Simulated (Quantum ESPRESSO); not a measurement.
**CrB2: magnetism against biaxial strain**

How does biaxial strain change the magnetic state of CrB2?

Method: PBE; plane waves with GBRV 1.5 PBE potentials, no spin-orbit coupling, in Quantum ESPRESSO 7.5.

### Step 1. The structure

The structure is hexagonal, space group P6/mmm (No. 191). The conventional cell has a = 2.970 Å, b = 2.970 Å, c = 3.070 Å, α = 90.00°, β = 90.00°, γ = 120.00°. Cr has 12 B at 2.30 Å nearest. Nearest to B lie 3 B at 1.71 Å and 6 Cr at 2.30 Å. Farther neighbours are not listed.

The cell comes from the Crystallography Open Database.

### Step 2. Biaxial 0.94, ferro +

Lengths in the Cartesian xy plane scale by the factor; z is kept. Atoms keep their fractional places. Seeded atoms are those given a starting moment.

ASE passes magmoms on as starting_magnetization. pw.x reads values of 1 or more as Bohr magnetons; where all are smaller, it reads them as fractions of the valence charge.

File pw.py:

```python
from ase import Atoms
from ase.calculators.espresso import Espresso, EspressoProfile

atoms = Atoms(['Cr', 'B', 'B'],
    cell=[[2.7918, 0.0, 0.0],
         [-1.3959, 2.41776972, 0.0],
         [0.0, 0.0, 3.07]],
    scaled_positions=[[0.0, 0.0, 0.0],
         [0.33333333, 0.66666667, 0.5],
         [0.66666667, 0.33333333, 0.5]],
    pbc=True,
    magmoms=[2.5, 0.0, 0.0])
input_data = {
    'control': {'calculation': 'scf', 'prefix': 'pwscf', 'outdir': './tmp', 'disk_io': 'nowf', 'tprnfor': True, 'tstress': True},
    'system': {'ecutwfc': 40.0, 'ecutrho': 280.0, 'nbnd': 18, 'occupations': 'smearing', 'smearing': 'fd', 'degauss': 0.00734986, 'nspin': 2},
    'electrons': {'conv_thr': 6e-09, 'electron_maxstep': 150, 'mixing_beta': 0.3},
}
atoms.calc = Espresso(
    profile=EspressoProfile(command='mpirun -n 2 pw.x -nk 2', pseudo_dir='pseudo'),
    pseudopotentials={'Cr': 'cr_pbe_v1.5.uspp.F.UPF', 'B': 'b_pbe_v1.4.uspp.F.UPF'},
    input_data=input_data,
    kpts=(10, 10, 10),
    koffset=(0, 0, 0))
energy = atoms.get_potential_energy(force_consistent=True)
print(f'free energy: {energy:.6f} eV')
print('site moments (muB):', atoms.get_magnetic_moments().round(3))
```

Launch:

```sh
$ OMP_NUM_THREADS=1 python3 pw.py > pw.log
```

Log:

```text
free energy: -2562.375562 eV
site moments (muB): [ 0.639 -0.001 -0.001]

--- espresso.pwo ---
Program PWSCF v.7.5 starts

Warning: card &CELL ignored
Warning: card &FCP ignored
Warning: card &RISM ignored

     Message from routine setup:
     using ibrav=0 with symmetry is DISCOURAGED, use correct ibrav instead

     K-points division:     npool     =       2
     Subspace diagonalization in iterative solution of the eigenvalue problem:

     bravais-lattice index     =            0
     lattice parameter (alat)  =       5.2757  a.u.
     unit-cell volume          =     139.8409 (a.u.)^3
     number of atoms/cell      =            3
     number of atomic types    =            2
     number of electrons       =        20.00
     number of Kohn-Sham states=           18
     kinetic-energy cutoff     =      40.0000  Ry
     charge density cutoff     =     280.0000  Ry
     scf convergence threshold =      6.0E-09
     mixing beta               =       0.3000
     number of iterations used =            8  plain     mixing
     Exchange-correlation=  SLA  PW   PBX  PBC
                           (   1   4   3   4   0   0   0)

     celldm(1)=   5.275737  celldm(2)=   0.000000  celldm(3)=   0.000000
     celldm(4)=   0.000000  celldm(5)=   0.000000  celldm(6)=   0.000000

     crystal axes: (cart. coord. in units of alat)
               a(1) = (   1.000000   0.000000   0.000000 )
               a(2) = (  -0.500000   0.866025   0.000000 )
               a(3) = (   0.000000   0.000000   1.099649 )

     reciprocal axes: (cart. coord. in units 2 pi/alat)
               b(1) = (  1.000000  0.577350 -0.000000 )
               b(2) = (  0.000000  1.154701  0.000000 )
               b(3) = (  0.000000 -0.000000  0.909381 )

     PseudoPot. # 1 for Cr read from file:
     cr_pbe_v1.5.uspp.F.UPF
     Pseudo is Ultrasoft + core correction, Zval = 14.0

     PseudoPot. # 2 for B  read from file:
     b_pbe_v1.4.uspp.F.UPF
     Pseudo is Ultrasoft + core correction, Zval =  3.0

     atomic species   valence    mass     pseudopotential
     Cr               14.00    51.99610     Cr( 1.00)
     B                 3.00    10.81000     B ( 1.00)

     Starting magnetic structure
     atomic species   magnetization
     Cr              0.179
     B               0.000

     24 Sym. Ops., with inversion, found

   Cartesian axes

     site n.     atom                  positions (alat units)
         1        Cr     tau(   1) = (   0.0000000   0.0000000   0.0000000  )
         2        B      tau(   2) = (  -0.0000000   0.5773503   0.5498245  )
         3        B      tau(   3) = (   0.5000000   0.2886751   0.5498245  )

     number of k points=    84  Fermi-Dirac smearing, width (Ry)=  0.0073
                       cart. coord. in units 2pi/alat
        k(    1) = (   0.0000000   0.0000000   0.0000000), wk =   0.0010000
        k(    2) = (   0.0000000   0.0000000   0.0909381), wk =   0.0020000
        k(    3) = (   0.0000000   0.0000000   0.1818762), wk =   0.0020000
        k(    4) = (   0.0000000   0.0000000   0.2728143), wk =   0.0020000
        k(    5) = (   0.0000000   0.0000000   0.3637524), wk =   0.0020000
        [... 79 further k-points ...]

     Dense  grid:    11029 G-vectors     FFT dimensions: (  30,  30,  32)

     Smooth grid:     4799 G-vectors     FFT dimensions: (  24,  24,  24)

     Check: negative core charge=   -0.000006
     Generating pointlists ...
     new r_m :   0.3289 (alat units)  1.7351 (a.u.) for type    1
     new r_m :   0.2382 (alat units)  1.2565 (a.u.) for type    2

     Initial potential from superposition of free atoms

     starting charge      18.9994, renormalised to      20.0000

     negative rho (up, down):  9.490E-04 6.556E-04
     Starting wfcs are   18 randomized atomic wfcs

     Self-consistent Calculation

     iteration #  1     ecut=    40.00 Ry     beta= 0.30
     Davidson diagonalization with overlap
     ethr =  1.00E-02,  avg # of iterations =  4.3

     negative rho (up, down):  1.064E-03 9.681E-04

     total energy              =    -187.29030202 Ry
     estimated scf accuracy    <       3.89787759 Ry

     total magnetization       =     0.68 Bohr mag/cell
     absolute magnetization    =     0.75 Bohr mag/cell

     iteration #  2     ecut=    40.00 Ry     beta= 0.30
     Davidson diagonalization with overlap
     ethr =  1.00E-02,  avg # of iterations =  2.2

     negative rho (up, down):  7.830E-04 9.660E-04

     total energy              =    -188.10297440 Ry
     estimated scf accuracy    <       1.24297666 Ry

     total magnetization       =     1.46 Bohr mag/cell
     absolute magnetization    =     1.71 Bohr mag/cell

     [... further iterations left out ...]

     iteration # 15     ecut=    40.00 Ry     beta= 0.30
     Davidson diagonalization with overlap
     ethr =  6.08E-10,  avg # of iterations =  1.5

     negative rho (up, down):  5.209E-04 1.063E-03

     total energy              =    -188.33114661 Ry
     estimated scf accuracy    <          7.7E-09 Ry

     total magnetization       =     0.71 Bohr mag/cell
     absolute magnetization    =     0.72 Bohr mag/cell

     iteration # 16     ecut=    40.00 Ry     beta= 0.30
     Davidson diagonalization with overlap
     ethr =  3.83E-11,  avg # of iterations =  1.3

     negative rho (up, down):  5.209E-04 1.063E-03

     Magnetic moment per site  (integrated on atomic sphere of radius R)
     atom   1 (R=0.329)  charge= 11.7150  magn=  0.6391
     atom   2 (R=0.238)  charge=  1.2483  magn= -0.0006
     atom   3 (R=0.238)  charge=  1.2483  magn= -0.0006

     End of self-consistent calculation

     Number of k-points >= 100: set verbosity='high' to print the bands.

     the Fermi energy is    18.9125 ev

!    total energy              =    -188.33114662 Ry
     estimated scf accuracy    <          8.1E-10 Ry
     smearing contrib. (-TS)   =      -0.00401681 Ry
     internal energy E=F+TS    =    -188.32712981 Ry

     The total energy is F=E-TS. E is the sum of the following terms:
     one-electron contribution =     -60.65066149 Ry
     hartree contribution      =      43.25859184 Ry
     xc contribution           =     -28.87164716 Ry
     ewald contribution        =    -142.06341301 Ry

     total magnetization       =     0.71 Bohr mag/cell
     absolute magnetization    =     0.72 Bohr mag/cell

     convergence has been achieved in  16 iterations

     negative rho (up, down):  5.209E-04 1.063E-03

     Forces acting on atoms (cartesian axes, Ry/au):

     atom    1 type  1   force =    -0.00000000   -0.00000000   -0.00000000
     atom    2 type  2   force =     0.00000000    0.00000000    0.00000000
     atom    3 type  2   force =     0.00000000   -0.00000000    0.00000000

     Total force =     0.000000     Total SCF correction =     0.000000

     Computing stress (Cartesian axis) and pressure

     negative rho (up, down):  5.209E-04 1.063E-03
          total   stress  (Ry/bohr**3)                   (kbar)     P=      374.22
   0.00346334  -0.00000000  -0.00000000          509.48       -0.00       -0.00
  -0.00000000   0.00346334   0.00000000           -0.00      509.48        0.00
  -0.00000000   0.00000000   0.00070500           -0.00        0.00      103.71

=------------------------------------------------------------------------------=
   JOB DONE.
=------------------------------------------------------------------------------=
```

Elapsed: 31 s, on 2 MPI ranks of AMD EPYC 7R43, shared host; peak memory 0.27 GiB; 60 s of CPU time.

Spin moment in the atom's sphere by atom:

```
atom  spin moment in the atom's sphere (μB)
 Cr1                                  0.639
  B2                                 -0.001
  B3                                 -0.001
```

Numbers from this step:

```yaml
smearing_term_ts: 0.05465 eV
pressure: 37.42 GPa
magnetization: 0.708 μB
absolute_magnetization: 0.72 μB
final_state: ferromagnetic
```

### Step 3. Biaxial 0.94, no spin polarisation

pw.py, as its differences from that of step 2:

```diff
@@ -10,7 +10,6 @@
          [0.66666667, 0.33333333, 0.5]],
-    pbc=True,
-    magmoms=[2.5, 0.0, 0.0])
+    pbc=True)
 input_data = {
     'control': {'calculation': 'scf', 'prefix': 'pwscf', 'outdir': './tmp', 'disk_io': 'nowf', 'tprnfor': True, 'tstress': True},
-    'system': {'ecutwfc': 40.0, 'ecutrho': 280.0, 'nbnd': 18, 'occupations': 'smearing', 'smearing': 'fd', 'degauss': 0.00734986, 'nspin': 2},
+    'system': {'ecutwfc': 40.0, 'ecutrho': 280.0, 'nbnd': 17, 'occupations': 'smearing', 'smearing': 'fd', 'degauss': 0.00734986},
     'electrons': {'conv_thr': 6e-09, 'electron_maxstep': 150, 'mixing_beta': 0.3},
@@ -25,2 +24 @@
 print(f'free energy: {energy:.6f} eV')
-print('site moments (muB):', atoms.get_magnetic_moments().round(3))
```

File espresso.pwi:

```
&CONTROL
   calculation      = 'scf'
   tstress          = .true.
   tprnfor          = .true.
   outdir           = './tmp'
   prefix           = 'pwscf'
   disk_io          = 'nowf'
   pseudo_dir       = 'pseudo'
/
&SYSTEM
   nbnd             = 17
   ecutwfc          = 40.0
   ecutrho          = 280.0
   occupations      = 'smearing'
   degauss          = 0.00734986
   smearing         = 'fd'
   ntyp             = 2
   nat              = 3
   ibrav            = 0
/
&ELECTRONS
   electron_maxstep = 150
   conv_thr         = 6e-09
   mixing_beta      = 0.3
/
&IONS
/
&CELL
/
&FCP
/
&RISM
/
ATOMIC_SPECIES
Cr 51.9961 cr_pbe_v1.5.uspp.F.UPF
B 10.81 b_pbe_v1.4.uspp.F.UPF

K_POINTS automatic
10 10 10  0 0 0

CELL_PARAMETERS angstrom
2.79180000000000 0.00000000000000 0.00000000000000
-1.39590000000000 2.41776972000000 0.00000000000000
0.00000000000000 0.00000000000000 3.07000000000000

ATOMIC_POSITIONS angstrom
Cr 0.0000000000 0.0000000000 0.0000000000  
B -0.0000000140 1.6118464881 1.5350000000  
B 1.3959000140 0.8059232319 1.5350000000
```

Launch:

```sh
$ OMP_NUM_THREADS=1 python3 pw.py > pw.log
```

Log:

```text
     [... lines left out ...]
free energy: -2562.357150 eV
--- espresso.pwo ---
Program PWSCF v.7.5 starts
     [... lines left out ...]
     number of atoms/cell      =            3
     [... lines left out ...]
     number of electrons       =        20.00
     number of Kohn-Sham states=           17
     kinetic-energy cutoff     =      40.0000  Ry
     charge density cutoff     =     280.0000  Ry
     scf convergence threshold =      6.0E-09
     [... lines left out ...]
     24 Sym. Ops., with inversion, found
     [... lines left out ...]
     number of k points=    84  Fermi-Dirac smearing, width (Ry)=  0.0073
     [... lines left out ...]
     iteration # 12     ecut=    40.00 Ry     beta= 0.30
     [... lines left out ...]
     the Fermi energy is    18.9484 ev
!    total energy              =    -188.32979331 Ry
     estimated scf accuracy    <          1.0E-09 Ry
     smearing contrib. (-TS)   =      -0.00506137 Ry
     [... lines left out ...]
     convergence has been achieved in  12 iterations
     [... lines left out ...]
     Total force =     0.000000     Total SCF correction =     0.000000
     [... lines left out ...]
          total   stress  (Ry/bohr**3)                   (kbar)     P=      355.72
     [... lines left out ...]
```

The job ended after 16 s (2 MPI ranks; peak memory 0.24 GiB; 30 s of CPU time).

This step gave:

```yaml
smearing_term_ts: 0.06886 eV
pressure: 35.57 GPa
final_state: non-magnetic (no spin polarisation)
```

### Step 4. Biaxial 1.06, ferro +

File pw.py:

```python
from ase import Atoms
from ase.calculators.espresso import Espresso, EspressoProfile

atoms = Atoms(['Cr', 'B', 'B'],
    cell=[[3.1482, 0.0, 0.0],
         [-1.5741, 2.72642118, 0.0],
         [0.0, 0.0, 3.07]],
    scaled_positions=[[0.0, 0.0, 0.0],
         [0.33333333, 0.66666667, 0.5],
         [0.66666667, 0.33333333, 0.5]],
    pbc=True,
    magmoms=[2.5, 0.0, 0.0])
input_data = {
    'control': {'calculation': 'scf', 'prefix': 'pwscf', 'outdir': './tmp', 'disk_io': 'nowf', 'tprnfor': True, 'tstress': True},
    'system': {'ecutwfc': 40.0, 'ecutrho': 280.0, 'nbnd': 18, 'occupations': 'smearing', 'smearing': 'fd', 'degauss': 0.00734986, 'nspin': 2},
    'electrons': {'conv_thr': 6e-09, 'electron_maxstep': 150, 'mixing_beta': 0.3},
}
atoms.calc = Espresso(
    profile=EspressoProfile(command='mpirun -n 2 pw.x -nk 2', pseudo_dir='pseudo'),
    pseudopotentials={'Cr': 'cr_pbe_v1.5.uspp.F.UPF', 'B': 'b_pbe_v1.4.uspp.F.UPF'},
    input_data=input_data,
    kpts=(10, 10, 10),
    koffset=(0, 0, 0))
energy = atoms.get_potential_energy(force_consistent=True)
print(f'free energy: {energy:.6f} eV')
print('site moments (muB):', atoms.get_magnetic_moments().round(3))
```

Launch:

```sh
$ OMP_NUM_THREADS=1 python3 pw.py > pw.log
```

Log:

```text
     [... lines left out ...]
free energy: -2562.387505 eV
site moments (muB): [ 1.78  -0.037 -0.037]
--- espresso.pwo ---
Program PWSCF v.7.5 starts
     [... lines left out ...]
     number of atoms/cell      =            3
     [... lines left out ...]
     number of electrons       =        20.00
     number of Kohn-Sham states=           18
     kinetic-energy cutoff     =      40.0000  Ry
     charge density cutoff     =     280.0000  Ry
     scf convergence threshold =      6.0E-09
     [... lines left out ...]
     24 Sym. Ops., with inversion, found
     [... lines left out ...]
     number of k points=    84  Fermi-Dirac smearing, width (Ry)=  0.0073
     [... lines left out ...]
     iteration # 13     ecut=    40.00 Ry     beta= 0.30
     [... lines left out ...]
     Magnetic moment per site  (integrated on atomic sphere of radius R)
     atom   1 (R=0.312)  charge= 11.9094  magn=  1.7803
     atom   2 (R=0.238)  charge=  1.4208  magn= -0.0368
     atom   3 (R=0.238)  charge=  1.4208  magn= -0.0368
     [... lines left out ...]
     the Fermi energy is    14.3173 ev
!    total energy              =    -188.33202436 Ry
     estimated scf accuracy    <          2.3E-09 Ry
     smearing contrib. (-TS)   =      -0.00464671 Ry
     [... lines left out ...]
     total magnetization       =     1.81 Bohr mag/cell
     absolute magnetization    =     2.05 Bohr mag/cell
     convergence has been achieved in  13 iterations
     [... lines left out ...]
     Total force =     0.000000     Total SCF correction =     0.000000
     [... lines left out ...]
          total   stress  (Ry/bohr**3)                   (kbar)     P=     -268.34
     [... lines left out ...]
```

Wall time 36 s (2 MPI ranks); peak memory 0.29 GiB; 69 s of CPU time.

This step gave:

| Quantity | Value |
| --- | --- |
| smearing term TS | 0.06322 eV |
| pressure | -26.83 GPa |
| magnetization | 1.809 μB |
| absolute magnetization | 2.052 μB |
| final state | ferromagnetic |
| largest moment | 1.780 μB |

### Step 5. The series

The runs not shown differ from these in the moved quantity alone.

States, by row:

```
biaxial        ferro +  no spin polarisation
   0.94  ferromagnetic          non-magnetic
   0.96  ferromagnetic          non-magnetic
   0.98  ferromagnetic          non-magnetic
      1  ferromagnetic          non-magnetic
   1.02  ferromagnetic          non-magnetic
   1.04  ferromagnetic          non-magnetic
   1.06  ferromagnetic          non-magnetic
```

The largest site moment, ferro + by biaxial:

```
biaxial (factor)  largest site moment, ferro + (μB)
          0.9400                              0.639
          0.9600                              0.805
          0.9800                               1.01
          1.0000                               1.22
          1.0200                               1.47
          1.0400                               1.67
          1.0600                               1.78
```

Table of energy less that of the parallel start, no spin polarisation by biaxial:

```
biaxial (factor)  energy less that of the parallel start, no spin polarisation (meV a seeded atom)
          0.9400                                                                              18.4
          0.9600                                                                              33.9
          0.9800                                                                              51.4
          1.0000                                                                              70.6
          1.0200                                                                              93.0
          1.0400                                                                               121
          1.0600                                                                               152
```

Table of energy over the lowest by biaxial; values in meV an atom:

```
biaxial (factor)  ferro +  no spin polarisation
          0.9400      121                   127
          0.9600     46.5                  57.8
          0.9800     7.92                  25.1
          1.0000        0                  23.5
          1.0200     17.9                  48.9
          1.0400     57.4                  97.7
          1.0600      117                   167
```

### Step 6. Results

```json
{
  "moment, parallel start": "0.639 to 1.78 μB",
  "states met from these starts": "ferromagnetic"
}
```

**Reading.** The moment of the parallel start goes from 0.639 μB at 0.94 to 1.78 μB at 1.06. The net moment of the cell goes from 0.708 to 1.81 μB. The radius of the spheres follows the nearest distance, so part of the change of the site moments is the spheres'. Only a parallel start was run beside the spinless one, so opposed or spiral orders, which may lie lower, are not probed. Energies are free energies at an electronic temperature of 1160 K, which lowers moments and differences where the moments are itinerant.

[Logs and program files are shortened in this print: banners, set-up blocks, solver, clock and traceback lines can be left out without a mark of their own.]

[Logs are printed without paths, hosts, clocks, repeated set-up lines and the standing remarks that a program may print on its own settings, such as how far it seeks lower states.]

[Hosts, paths, dates, database ids (printed as entryN), source tags and the programs' standing remarks are cut or masked in the printed files.]

[Where a cell is said to come from a database of computed structures, the database is the Materials Project.]
